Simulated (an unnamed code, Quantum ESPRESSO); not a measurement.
## Simulated XPS, UPS and emission spectra of La

Aim: the valence spectrum of La from He I to hard X-rays, and which orbitals make each feature. Spin–orbit coupling is left out of the bands throughout.

Method: DFT, LDA, plane-wave PAW, default files, scalar-relativistic, in the first sound run; inputs show where later runs differ, in the unnamed code and Quantum ESPRESSO 7.5.

Report form: the programs' logs are mostly left out.

## (1) The starting structure

The structure is hexagonal, space group P6_3/mmc (No. 194). Conventional cell: a = 3.770 Å, b = 3.770 Å, c = 12.159 Å, α = 90.00°, β = 90.00°, γ = 120.00°. La has 12 La at 3.74 to 3.77 Å nearest. Nearest to La lie 12 La at 3.74 to 3.77 Å.

## (2) Self-consistent run, DOS and bands

The base run gives the projected DOS, from which the spectra are built. The DOS is taken on a denser mesh than the density.

The input, input.yaml:

```yaml
crystal:
  lattice:
    - [3.77, 0.0, 0.0]
    - [-1.885, 3.2649157723, 0.0]
    - [0.0, 0.0, 12.159]
  atoms:
    - { symbol: La, position: [0.6666666667, 0.3333333333, 0.25] }
    - { symbol: La, position: [0.3333333333, 0.6666666667, 0.75] }
    - { symbol: La, position: [0.0, 0.0, 0.5] }
    - { symbol: La, position: [0.0, 0.0, 0.0] }
kpoints:
  mp_grid: { grid: [12, 12, 4] }
  band_path:
    path:
      - [[0.0, 0.0, 0.0], [0.5, 0.0, 0.0], [0.333333, 0.333333, 0.0], [0.0, 0.0, 0.0], [0.0, 0.0, 0.5], [0.5, 0.0, 0.5], [0.333333, 0.333333, 0.5], [0.0, 0.0, 0.5]]
      - [[0.5, 0.0, 0.5], [0.5, 0.0, 0.0]]
      - [[0.333333, 0.333333, 0.5], [0.333333, 0.333333, 0.0]]
    npoints: 10
scf:
  occupations: { method: fermi_dirac, width: 0.05 }
  n_extra_bands: 12
hamiltonian:
  xc: lda
  pseudopotentials: { kind: paw }
output:
  forces: true
  stress: true
  dos:
    projected: true
    de: 0.05
    e_range: [-30, 12]
    nscf_kmesh: { grid: [18, 18, 6] }
  fatbands: true
  write_density: true
  write_potential: true
  elf: true
  volumetric_format: npy
```

Run with:

```console
dft run input.yaml --threads 4 --pin off --max-ram 8192MiB --backend cpu --events-out ev --progress --plain --runs-dir out
```

The job ended after 20 s (4 threads of Arm Neoverse V2, shared host; peak memory 0.76 GiB).

This step gave:

```yaml
free_energy: -24304.3711 eV
energy_at_zero_smearing: -24304.3426 eV
smearing_term_ts: 0.05694 eV
fermi_energy: 10.70 eV
symmetry_operations: 24
pressure: -3.582 GPa
zero_of_energy: Fermi level
share_of_occupied_states_in_no_projected_shell: 0.0011 of the occupied states in the window
dos_at_the_fermi_level: 6.944 states/eV/cell
```

The electronic bands at the labelled points (eV, zero at the Fermi level; # counts the bands kept):

```tsv
point	#3	#4	#5	#6	#7	#8	#9	#10
Γ	-1.92	-1.77	0.46	0.59	1.14	1.15	1.22	1.23
halfway	-1.22	-0.81	-0.34	-0.19	0.18	0.23	0.72	0.76
M	-1.53	-1.07	-0.66	-0.30	-0.20	0.39	0.87	1.18
halfway	-0.94	-0.45	-0.44	-0.16	-0.08	-0.05	0.38	0.80
K	-0.68	-0.51	-0.51	0.02	0.20	0.20	0.79	0.90
halfway	-0.99	-0.48	-0.37	-0.31	0.04	0.21	0.27	0.34
Γ	-1.92	-1.77	0.46	0.59	1.14	1.15	1.22	1.23
halfway	-1.75	-1.72	0.53	0.80	0.95	1.24	1.24	1.25
A	-1.71	-1.71	0.72	0.72	1.12	1.12	1.28	1.28
halfway	-0.93	-0.93	-0.21	-0.21	0.27	0.27	0.72	0.72
L	-1.41	-1.41	-1.05	-1.05	0.61	0.61	1.15	1.15
halfway	-0.92	-0.92	-0.71	-0.71	0.33	0.33	0.83	0.83
H	-0.38	-0.38	-0.01	-0.01	-0.01	-0.01	0.84	0.84
halfway	-0.58	-0.58	-0.33	-0.33	0.07	0.07	0.40	0.40
A	-1.71	-1.71	0.72	0.72	1.12	1.12	1.28	1.28
jump to L	-1.41	-1.41	-1.05	-1.05	0.61	0.61	1.15	1.15
halfway	-1.49	-1.20	-0.82	-0.81	0.37	0.40	1.15	1.18
M	-1.53	-1.07	-0.66	-0.30	-0.20	0.39	0.87	1.18
jump to H	-0.38	-0.38	-0.01	-0.01	-0.01	-0.01	0.84	0.84
halfway	-0.60	-0.30	-0.30	-0.11	0.16	0.16	0.82	0.87
K	-0.68	-0.51	-0.51	0.02	0.20	0.20	0.79	0.90
```

Of the projections kept (La s, La d, La f, not projected), the largest for each band there; the rest of the weight can lie on other orbitals:

```tsv
point	#3	#4	#5	#6	#7	#8	#9	#10
Γ	La s 0.72	La d 0.80	La d 0.44	La d 0.48	La f 0.97	La f 0.64	La f 0.97	La d 0.96
M	La d 0.93	La d 0.85	La d 0.93	La d 0.81	La d 0.86	La d 0.70	La d 0.44	La d 0.98
K	La d 0.83	La d 0.83	La d 0.83	La d 0.85	La d 0.88	La d 0.88	La d 0.66	La d 0.65
Γ	La s 0.72	La d 0.80	La d 0.44	La d 0.48	La f 0.97	La f 0.64	La f 0.97	La d 0.96
A	La d 0.69	La d 0.69	La d 0.52	La d 0.52	La f 0.75	La f 0.75	La d 0.85	La d 0.85
L	La d 0.79	La d 0.79	La d 0.97	La d 0.97	La d 0.77	La d 0.77	La f 0.70	La f 0.70
```

The DOS has structure finer than the step of the table below, so its rows give means over 1 eV, whole bins alone (the curve runs from -18.7 to 1.02 eV). Peaks (eV: height): total -16.9: 22.7, -16.1: 37.2, 0.8: 10.8; La 5d -1.1: 6.83, -0.8: 6.33, 0.1: 6.55, 0.8: 6.13; La 6s -16.9: 0.561, -1.4: 1.73; La 6p* -0.2: 0.245, 0.1: 0.357, 0.8: 0.462.

* holds the states left over by the projection beside any projected weight of its own. DOS against E, zero at the Fermi level; means over each step; values in states/eV/cell:

```tsv
E (eV)	total	La 5d	La 6s	La 4f	La 6p*	La 5p
-18	0	0	0	0	0	0
-17	8.80	0.250	0.205	0.00724	0	8.33
-16	15.2	0.200	0.0527	0.0126	0	14.9
-15	0	0	0	0	0	0
-14	0	0	0	0	0	0
-13	0	0	0	0	0	0
-12	0	0	0	0	0	0
-11	0	0	0	0	0	0
-10	0	0	0	0	0	0
-9	0	0	0	0	0	0
-8	0	0	0	0	0	0
-7	0	0	0	0	0	0
-6	0	0	0	0	0	0
-5	0	0	0	0	0	0
-4	0	0	0	0	0	0
-3	0.189	0.00253	0.181	2.5e-5	0.00514	0
-2	1.86	0.935	0.862	0.0129	0.0535	0
-1	6.98	5.48	1.10	0.230	0.175	0
0	6.68	5.09	0.372	0.973	0.244	0
```

Sums over each group's atoms; a table of it gives point samples, which can step over narrow peaks. DOS of the group against E, zero at the Fermi level; 7 of 8 lines; values in states/eV:

```tsv
E (eV)	La1: La 5d	La3: La 5d	La1: La 4f	La3: La 4f	La3: La 6s	La1: La 6s	La1: La 5p
-18	0	0	0	0	0	0	0
-17	0.218	0.217	0.00680	0.00691	0.144	0.130	7.17
-16	0.0962	0.0926	0.00923	0.00926	0.0138	0.0161	15.1
-15	0	0	0	0	0	0	0
-14	0	0	0	0	0	0	0
-13	0	0	0	0	0	0	0
-12	0	0	0	0	0	0	0
-11	0	0	0	0	0	0	0
-10	0	0	0	0	0	0	0
-9	0	0	0	0	0	0	0
-8	0	0	0	0	0	0	0
-7	0	0	0	0	0	0	0
-6	0	0	0	0	0	0	0
-5	0	0	0	0	0	0	0
-4	0	0	0	0	0	0	0
-3	3.7e-4	3.7e-4	3.7e-6	2.1e-6	0.0956	0.0957	0
-2	0.0905	0.0864	0.00114	0.00112	0.346	0.348	0
-1	3.19	2.81	0.115	0.140	0.459	0.586	0
0	2.37	2.68	0.427	0.405	0.255	0.119	0
```

Simulated valence spectra by photon energy, shown to 13 eV, since a deeper line would dwarf them at some energies; the 100 % can be that line's tail at the edge; this run's widths, added to any smearing of the DOS itself: Gaussian 0.45 eV, Lorentzian 0.1 eV plus 0.03 an eV of depth. Intensity against binding energy, zero at the Fermi level; values in % of the maximum within 13 eV:

```tsv
binding energy (eV)	21.2 eV	100 eV	1486.7 eV	5950 eV
-1	1.16	1.32	1.49	1.95
0	42.4	64.9	44.9	39.5
1	98.4	67.5	98.6	99.8
2	13.4	7.02	16.0	24.4
3	0.981	1.17	2.21	5.18
4	0.373	0.449	0.995	2.10
5	0.204	0.357	0.911	2.14
6	0.129	0.344	0.971	2.42
7	0.0894	0.369	1.12	2.88
8	0.0656	0.427	1.35	3.56
9	0.0502	0.525	1.71	4.55
10	0.0396	0.682	2.26	6.06
11	0.0321	0.943	3.16	8.52
12	-	1.41	4.77	12.9
```

Maxima picked by a test of local sharpness, so broad peaks and shoulders can be missing; peaks within 0.45 eV of a curve's cut are left out. Valence peaks, by row:

```tsv
photon energy (eV)	binding energy (eV)	height (% of the maximum within 13 eV)	main shell	its share (%)
21.2	0.85	100	La 5d	99.38
100	16.25	162.1	La 5p	97.84
100	0.3	100	La 4f	87.74
1487	16.25	551.6	La 5p	99.18
1487	0.85	100	La 5d	89.95
5950	16.25	1498	La 5p	99.66
5950	1	100	La 5d	80.79
```

Electrostatic potential energy in the ac plane at fractional y = 0.000, with atoms of La within 0.2 Å of it. With pseudopotentials it is smooth inside the atoms' cores, unlike the true potential.

Values in eV, 24 rows by 14 columns, each cell a mean:
```
-23 -31 -33 -16  -1   7  10  11  10   6  -3 -23 -34 -29
-22 -18 -10   1   7  10  12  12  11   9   6  -2 -12 -19
  6   6   8  10  11  12  12  12  12  12  11   9   8   6
 12  12  12  11  11  11  10  10  10  11  11  12  12  12
 13  13  12  10   9   6   4   4   5   7   9  11  12  13
 13  12  11   9   6   2  -1  -3  -1   3   7  10  11  12
 13  12  11   9   7   3   0  -1   1   4   7  10  12  13
 13  13  12  11  10   8   7   7   7   9  10  11  12  13
 11  11  11  11  11  11  11  11  11  11  11  11  11  11
 -2   0   3   7  10  11  12  13  12  11   9   6   2  -1
-32 -29 -21  -5   4   9  11  12  11   8   3 -10 -23 -30
 -8 -25 -35 -21  -3   6  10  11   9   5  -6 -28 -35 -20
-23 -31 -34 -17  -1   7  10  11  10   6  -3 -23 -35 -29
-22 -18  -9   1   7  10  12  12  12   9   6  -2 -11 -19
  5   6   8  10  11  12  12  12  12  12  11   9   7   6
 12  12  12  11  11  11  10  10  10  11  11  12  12  12
 13  13  12  10   9   6   5   4   5   7   9  11  12  13
 13  12  11   9   6   2  -2  -3  -1   3   7  10  11  12
 13  12  11   9   7   3   0  -1   1   4   7  10  12  13
 13  13  12  11  10   8   7   7   7   9  10  11  12  13
 10  11  11  11  11  11  11  11  11  11  11  11  11  11
 -1   0   4   7  10  11  12  13  12  11   9   6   3   0
-31 -30 -21  -6   4   9  11  12  11   8   2 -11 -24 -31
 -8 -25 -35 -21  -3   6  10  11   9   5  -6 -28 -35 -20
```
Columns run along a (3.8 Å; values clipped at the 3rd and 97th percentile), rows up along c (12.2 Å). Atoms in or near the plane, at fractional coordinates: La at (0.00, 0.50), La at (0.00, 0.00).

ELF in the ac plane at fractional y = 0.000, with atoms of La within 0.2 Å of it. It is the smooth field of the valence electrons, not physical close to the nuclei.

Values, 24 rows by 14 columns, each cell a mean:
```
0.33 0.52 0.77 0.77 0.52 0.22 0.15 0.16 0.15 0.28 0.60 0.80 0.72 0.45
0.79 0.77 0.68 0.47 0.26 0.18 0.23 0.26 0.21 0.18 0.29 0.55 0.71 0.77
0.34 0.30 0.23 0.17 0.17 0.21 0.27 0.29 0.25 0.19 0.16 0.18 0.25 0.32
0.35 0.32 0.27 0.20 0.17 0.17 0.18 0.19 0.18 0.17 0.17 0.22 0.28 0.33
0.52 0.44 0.29 0.19 0.19 0.26 0.36 0.39 0.33 0.24 0.18 0.21 0.33 0.47
0.50 0.40 0.25 0.19 0.27 0.45 0.60 0.63 0.56 0.40 0.24 0.20 0.28 0.43
0.51 0.41 0.26 0.19 0.24 0.39 0.53 0.57 0.50 0.35 0.22 0.20 0.30 0.44
0.49 0.43 0.31 0.19 0.17 0.20 0.25 0.27 0.23 0.18 0.17 0.22 0.34 0.45
0.26 0.25 0.22 0.19 0.18 0.19 0.20 0.21 0.20 0.18 0.18 0.19 0.23 0.25
0.55 0.50 0.38 0.23 0.17 0.20 0.28 0.31 0.25 0.18 0.17 0.27 0.41 0.52
0.74 0.78 0.78 0.63 0.36 0.19 0.19 0.22 0.18 0.21 0.42 0.70 0.79 0.77
0.08 0.31 0.71 0.80 0.59 0.24 0.14 0.14 0.15 0.32 0.66 0.81 0.63 0.22
0.32 0.51 0.76 0.78 0.53 0.22 0.15 0.16 0.15 0.29 0.60 0.80 0.72 0.44
0.79 0.76 0.67 0.46 0.25 0.18 0.23 0.27 0.21 0.18 0.29 0.54 0.70 0.77
0.35 0.31 0.24 0.17 0.17 0.21 0.27 0.29 0.25 0.19 0.16 0.19 0.26 0.32
0.35 0.32 0.27 0.20 0.17 0.17 0.18 0.19 0.18 0.17 0.18 0.22 0.28 0.33
0.52 0.44 0.29 0.19 0.19 0.26 0.36 0.39 0.33 0.24 0.18 0.21 0.33 0.46
0.50 0.40 0.25 0.19 0.27 0.45 0.60 0.64 0.56 0.40 0.25 0.20 0.28 0.43
0.51 0.41 0.26 0.19 0.24 0.39 0.53 0.57 0.50 0.35 0.22 0.20 0.30 0.44
0.49 0.43 0.31 0.19 0.17 0.20 0.25 0.27 0.24 0.18 0.17 0.22 0.34 0.45
0.27 0.25 0.22 0.19 0.18 0.19 0.21 0.21 0.20 0.18 0.18 0.19 0.23 0.25
0.55 0.49 0.37 0.22 0.17 0.20 0.28 0.31 0.25 0.18 0.17 0.27 0.41 0.51
0.72 0.77 0.78 0.64 0.37 0.19 0.19 0.21 0.18 0.21 0.43 0.71 0.79 0.75
0.11 0.32 0.71 0.80 0.58 0.24 0.14 0.14 0.15 0.32 0.66 0.81 0.63 0.23
```
Columns run along a (3.8 Å), rows up along c (12.2 Å). Atoms in or near the plane, at fractional coordinates: La at (0.00, 0.50), La at (0.00, 0.00).

Valence density in the ac plane at fractional y = 0.000, with atoms of La within 0.2 Å of it. It is the smooth field of the valence electrons, not physical close to the nuclei.

Ten even steps from '0' (0.1 e/Å³) to '9' (1.6 e/Å³), each cell a mean:
```
99952000002799
66420000000246
10000000000000
00000000000000
00000011100000
00000122210000
00000122110000
00000000000000
00000000000000
22100000000012
98631000001478
89962000013899
99952000002799
66410000000246
10000000000001
00000000000000
00000011100000
00000122210000
00000122110000
00000000000000
00000000000000
22100000000012
98631000001478
89962000013899
```
Columns run along a (3.8 Å), rows up along c (12.2 Å). Atoms in or near the plane, at fractional coordinates: La at (0.00, 0.50), La at (0.00, 0.00).

The spectra weight each projected shell by its atomic cross section (Dirac–Hartree–Slater) and angular factor, for unpolarised light with the analyser at 60° from the beam. Broadening, on top of any smearing of the DOS itself: a Gaussian of 0.45 eV and a Lorentzian of 0.1 eV plus 0.03 times the binding energy (full widths), Fermi edge at 20 K. Curves are cut 10 eV under the photon energy, above any shell that the free atom's threshold puts out of reach, or at the lower edge of the window: 11.2 eV at 21.2 eV, 18.7 eV at 100 eV, 18.7 eV at 1486.7 eV and 18.7 eV at 5950 eV. A star in tables and legends marks shells that hold the states left over by the projection (0.1 % of the filled ones), a stand-in for orbitals that the files don't project on. Dipole terms alone, which is rough above 3 keV; no background, satellites or final-state effects.

How the area divides among the shells (%):

```tsv
shell	21.2 eV	100 eV	1486.7 eV	5950 eV
La 5p	0.0	65.2	84.3	93.4
La 5d	99.2	5.8	13.7	5.1
La 4f	0.5	27.5	1.0	0.1
```

Cross sections used, in Mb an electron:

```tsv
shell	21.2 eV	100 eV	1486.7 eV	5950 eV
La 5p	-	0.053	0.0016	8.5e-5
La 5d	3.4	0.011	6.5e-4	1.2e-5
La 4f	0.28	0.98	8.8e-4	3.1e-6
```

At this lattice the functional leaves a pressure of -3.6 GPa, which narrows the bands against the functional's own equilibrium. At the Fermi level the DOS is 6.94 states/eV a cell, and on the broadened curves La 5d holds 78 % of the total there.

## (3) With a Hubbard U

This step: DFT, LDA+U, plane-wave PAW, default files, scalar-relativistic (unnamed code).

Semilocal functionals spread d and f electrons too much; a Hubbard U localises them.

input.yaml: that of step 2 with these lines changed.

```diff
@@ -24,2 +24,3 @@
   pseudopotentials: { kind: paw }
+  hubbard: [{ species: La, l: f, u_eff: 6 }]
 output:
@@ -33,5 +34 @@
   fatbands: true
-  write_density: true
-  write_potential: true
-  elf: true
-  volumetric_format: npy
```

Wall time 21 s (4 threads); peak memory 1.3 GiB.

This step gave:

```
free energy             : -24303.6235 eV
energy at zero smearing : -24303.5997 eV
smearing term TS        : 0.04763 eV
Fermi energy            : 10.82 eV
pressure                : -1.791 GPa
DOS at the Fermi level  : 6.110 states/eV/cell
```

The electronic bands at the labelled points (eV, zero at the Fermi level; # counts the bands kept):

```tsv
point	#3	#4	#5	#6	#7	#8	#9	#10
Γ	-2.05	-1.90	0.69	0.75	1.09	1.09	1.16	1.16
halfway	-1.33	-0.91	-0.30	-0.15	0.17	0.28	0.94	1.03
M	-1.67	-1.16	-0.76	-0.39	-0.24	0.49	1.04	1.09
halfway	-1.07	-0.50	-0.47	-0.21	-0.16	0.00	0.47	0.90
K	-0.71	-0.55	-0.55	-0.12	0.07	0.07	0.93	1.00
halfway	-1.09	-0.55	-0.38	-0.33	0.11	0.28	0.35	0.44
Γ	-2.05	-1.90	0.69	0.75	1.09	1.09	1.16	1.16
halfway	-1.87	-1.84	0.74	1.06	1.13	1.13	1.20	1.20
A	-1.83	-1.83	0.98	0.98	1.22	1.22	1.22	1.22
halfway	-1.00	-1.00	-0.26	-0.26	0.37	0.37	0.94	0.94
L	-1.53	-1.53	-1.17	-1.17	0.62	0.62	1.43	1.43
halfway	-1.03	-1.03	-0.81	-0.81	0.46	0.46	0.90	0.90
H	-0.44	-0.44	-0.11	-0.11	-0.06	-0.06	0.95	0.95
halfway	-0.63	-0.63	-0.37	-0.37	0.10	0.10	0.55	0.55
A	-1.83	-1.83	0.98	0.98	1.22	1.22	1.22	1.22
jump to L	-1.53	-1.53	-1.17	-1.17	0.62	0.62	1.43	1.43
halfway	-1.62	-1.30	-0.92	-0.92	0.33	0.49	1.14	1.53
M	-1.67	-1.16	-0.76	-0.39	-0.24	0.49	1.04	1.09
jump to H	-0.44	-0.44	-0.11	-0.11	-0.06	-0.06	0.95	0.95
halfway	-0.64	-0.34	-0.34	-0.22	0.04	0.04	0.94	0.98
K	-0.71	-0.55	-0.55	-0.12	0.07	0.07	0.93	1.00
```

Of the projections kept (La s, La d, La f, not projected), the largest for each band there; the rest of the weight can lie on other orbitals:

```tsv
point	#3	#4	#5	#6	#7	#8	#9	#10
Γ	La s 0.72	La d 0.81	La d 0.68	La d 0.69	La d 1.00	La d 1.00	La d 1.00	La d 1.00
M	La d 0.93	La d 0.87	La d 0.96	La d 0.84	La d 0.93	La d 0.89	La d 1.00	La d 0.68
K	La d 0.89	La d 0.89	La d 0.89	La d 0.85	La d 0.89	La d 0.89	La d 0.92	La d 0.89
Γ	La s 0.72	La d 0.81	La d 0.68	La d 0.69	La d 1.00	La d 1.00	La d 1.00	La d 1.00
A	La d 0.69	La d 0.69	La d 0.94	La d 0.94	La d 0.99	La d 0.99	La d 0.99	La d 0.99
L	La d 0.80	La d 0.80	La d 0.98	La d 0.98	La d 0.95	La d 0.95	La d 0.97	La d 0.97
```

The DOS has structure finer than the step of the table below, so its rows give means over 1 eV, whole bins alone (the curve runs from -18.9 to 1.88 eV). Peaks (eV: height): total -17.1: 24.4, -16.3: 38.2, 1.8: 9.09; La 5d -1.1: 6.57, 0.6: 6.15, 1.0: 7.70, 1.8: 7.55; La 6s -17.1: 0.564, -1.5: 1.72, 1.8: 0.636; La 6p* -0.2: 0.246, 0.1: 0.306, 1.0: 0.485; La 4f 0.9: 0.294, 1.8: 0.444.

* holds the states left over by the projection beside any projected weight of its own. Table of DOS by E, zero at the Fermi level; means over each step; values in states/eV/cell:

```tsv
E (eV)	total	La 5d	La 6s	La 6p*	La 4f	La 5p
-18	0.00905	9.6e-5	5.3e-5	0	7.4e-6	0.00888
-17	13.5	0.349	0.234	0	0.00891	12.9
-16	10.5	0.0921	0.0168	0	0.00570	10.4
-15	0	0	0	0	0	0
-14	0	0	0	0	0	0
-13	0	0	0	0	0	0
-12	0	0	0	0	0	0
-11	0	0	0	0	0	0
-10	0	0	0	0	0	0
-9	0	0	0	0	0	0
-8	0	0	0	0	0	0
-7	0	0	0	0	0	0
-6	0	0	0	0	0	0
-5	0	0	0	0	0	0
-4	0	0	0	0	0	0
-3	0.252	0.00484	0.240	0.00759	2.0e-5	0
-2	2.51	1.42	1.01	0.0677	0.00665	0
-1	6.63	5.44	0.955	0.174	0.0592	0
0	5.58	4.91	0.319	0.224	0.128	0
1	7.10	6.05	0.469	0.330	0.249	0
```

The two runs compared:

```tsv
quantity	this run	base run	difference
DOS at the Fermi level (states/eV/cell)	6.1097	6.9442	-0.835
```

(Part 1 of 2 ends here.)

[Logs are printed without paths, hosts, clocks, repeated set-up lines and the standing remarks that a program may print on its own settings, such as how far it seeks lower states.]

[Hosts, paths, dates, database ids (printed as entryN), source tags and the programs' standing remarks are cut or masked in the printed files.]

[Maps of the electrostatic potential energy from the unnamed code leave out the sawtooth potential of an applied field or a dipole correction, so their vacuum need not be flat; work functions include it.]

[Peak lists hold at most the 14 tallest peaks of each spectrum; further lines can be left out.]
